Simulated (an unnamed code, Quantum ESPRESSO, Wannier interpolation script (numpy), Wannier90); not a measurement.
# Spin Hall response of CdAg

Aim: the intrinsic spin Hall conductivity of CdAg and its change with filling.

Main program and level: unnamed code; PBE, plane waves, spinors with spin–orbit coupling; Wannier interpolation.

Report form: the programs' logs are mostly left out.

### 1. Starting point

Symmetry: Cmmm, No. 65, orthorhombic system. The conventional cell has a = 3.361 Å, b = 4.799 Å, c = 4.693 Å, α = 90.00°, β = 90.00°, γ = 90.00°. Nearest to Cd lie 4 Ag at 2.89 Å and 4 Cd at 2.93 Å. Ag has 4 Cd at 2.89 Å and 4 Ag at 2.93 Å nearest. Farther neighbours are not listed.

The cell is taken from the Materials Project. The cell comes from a database of computed structures and need not be a phase that has been made.

### 2. Self-consistent run

Without spin–orbit coupling the spin Hall conductivity of a non-magnetic crystal vanishes, so the run uses two-component states. It also sets the energy scale for the windows of the Wannier step. A path through the zone is solved too, as a test for the model.

input.yaml reads:

```yaml
crystal:
  lattice:
    - [1.6806216, -2.39927887, 0.0]
    - [1.6806216, 2.39927887, 0.0]
    - [0.0, 0.0, 4.69335226]
  atoms:
    - { symbol: Cd, position: [0.5, 0.5, 0.5] }
    - { symbol: Ag, position: [0.0, 0.0, 0.0] }
kpoints:
  mp_grid: { grid: [8, 8, 5] }
  band_path:
    path:
      - [0.0, 0.0, 0.0]
      - [-0.5, 0.5, 0.0]
      - [-0.3726643698, 0.6273356302, 0.0]
      - [0.3726643698, 0.3726643698, 0.0]
      - [0.0, 0.0, 0.0]
      - [0.0, 0.0, 0.5]
    npoints: 15
scf:
  occupations: { method: fermi_dirac, width: 0.05 }
  n_extra_bands: 15
  max_iter: 120
hamiltonian:
  xc: pbe
magnetization:
  noncollinear: true
  spin_orbit: true
output:
  write_bands: true
  eigenvalues: true
checkpoint:
  write: ck
```

Run with:

```bash
$ dft run input.yaml --threads 2 --pin off --max-ram 6144MiB --backend cpu --events-out ev --progress --plain --runs-dir out
```

It took 16 s on 2 threads of Arm Neoverse V2, shared host; peak memory 0.52 GiB.

Numbers from this step:

- Fermi energy: 16.55 eV

The run, held to time reversal, converged; its Fermi energy lies at 16.55 eV on this program's zero.

### 3. Overlaps and projections

Hall sums need up to millions of k-points, far too many to solve directly. Wannier functions carry the Hamiltonian from a coarse mesh to any point. States in the frozen window are kept exactly on the mesh, and the wide outer window gives the s and p orbitals states to project on.

Trial orbitals: Cd 5s, Cd 5p, Cd 4d, Ag 5s, Ag 5p and Ag 4d (36 spinor functions). The windows are counted from the Fermi energy of the run before: outer to 35.0 eV above it, frozen to 3.0 eV.

input.yaml, the sections that differ from step 2:

```yaml
kpoints:
  mp_grid: { grid: [8, 8, 5] }
checkpoint:
  read: ck
output:
  wannier:
    kmesh: [5, 5, 3]
    projections:
      - { species: Cd, l: s, shell: 5 }
      - { species: Cd, l: p, shell: 5 }
      - { species: Cd, l: d, shell: 4 }
      - { species: Ag, l: s, shell: 5 }
      - { species: Ag, l: p, shell: 5 }
      - { species: Ag, l: d, shell: 4 }
    seedname: w
    disentanglement: { window: [6.26, 51.58], frozen_window: [6.26, 19.55] }
# crystal, scf, hamiltonian, magnetization: as in step 2
```

It took 36 s on 2 threads; peak memory 0.74 GiB; 68 s of CPU time.

The run wrote the overlaps, projections and energies for the next step.

### 4. Berry-phase sums

Now the model is summed over the zone. Several meshes show the convergence; the finer ones use the symmetry of the state to skip equivalent points.

A script picks the subspace from the projections, lowers the spread by a short descent, and takes spin and orbital operators from the orthonormalised projections. Pairs of states closer than 0.02 eV are damped in the spin and orbital sums (the key broadening serves the optics alone). Meshes are rounded to multiples of the Wannier mesh, and the results are averaged over the point group, which imposes its zeros and equalities. The tops of the windows are set anew from the energies on the Wannier mesh. 

berry.in reads:

```
seed = w
model = projections
fermi_energy = 16.54712
temperature = 300
threads = 2
electrons = 23
meshes = 20 20 12  40 40 24  55 55 33
reduce_mesh = true
outer_window = 6.26 50.10
frozen_window = 6.26 19.55
subspace_iterations = 15
spread_steps = 150
start = atomic
broadening = 0.1
bands_file = bands.tsv
path = 0 0 0  -0.5 0.5 0  -0.37266437 0.62733563 0  0.37266437 0.37266437 0  0 0 0  0 0 0.5
check_window = 1.5
```

Run with:

```bash
$ python berry.py berry.in
```

The job ended after 48 s (2 threads; peak memory 0.42 GiB).

The model misses the run's bands near the Fermi energy by more than 50 meV r.m.s. or 400 meV, so its sums are not taken as properties.

Numbers from this step:

| Property | Result |
| --- | --- |
| least singular value of the projections | 0.1089 |
| miss along the path near the Fermi energy, r.m.s. | 0.06839 eV |
| miss along the path near the Fermi energy, largest | 0.1716 eV |

### 5. Outcome

```
Hall conductivities : none obtained
```

**Reading.** No Hall value is taken from this chain: the model missed its limits, as told above.

[Logs and program files are shortened in this print: banners, set-up blocks, solver, clock and traceback lines can be left out without a mark of their own.]

[Logs are printed without paths, hosts, clocks, repeated set-up lines and the standing remarks that a program may print on its own settings, such as how far it seeks lower states.]

[Hosts, paths, dates, database ids (printed as entryN), source tags and the programs' standing remarks are cut or masked in the printed files.]

[Where a cell is said to come from a database of computed structures, the database is the Materials Project.]

[Lattice constants of own cells that a recipe calls measured were typed without a cited source.]

[This study's Quantum ESPRESSO runs used version 7.5.]
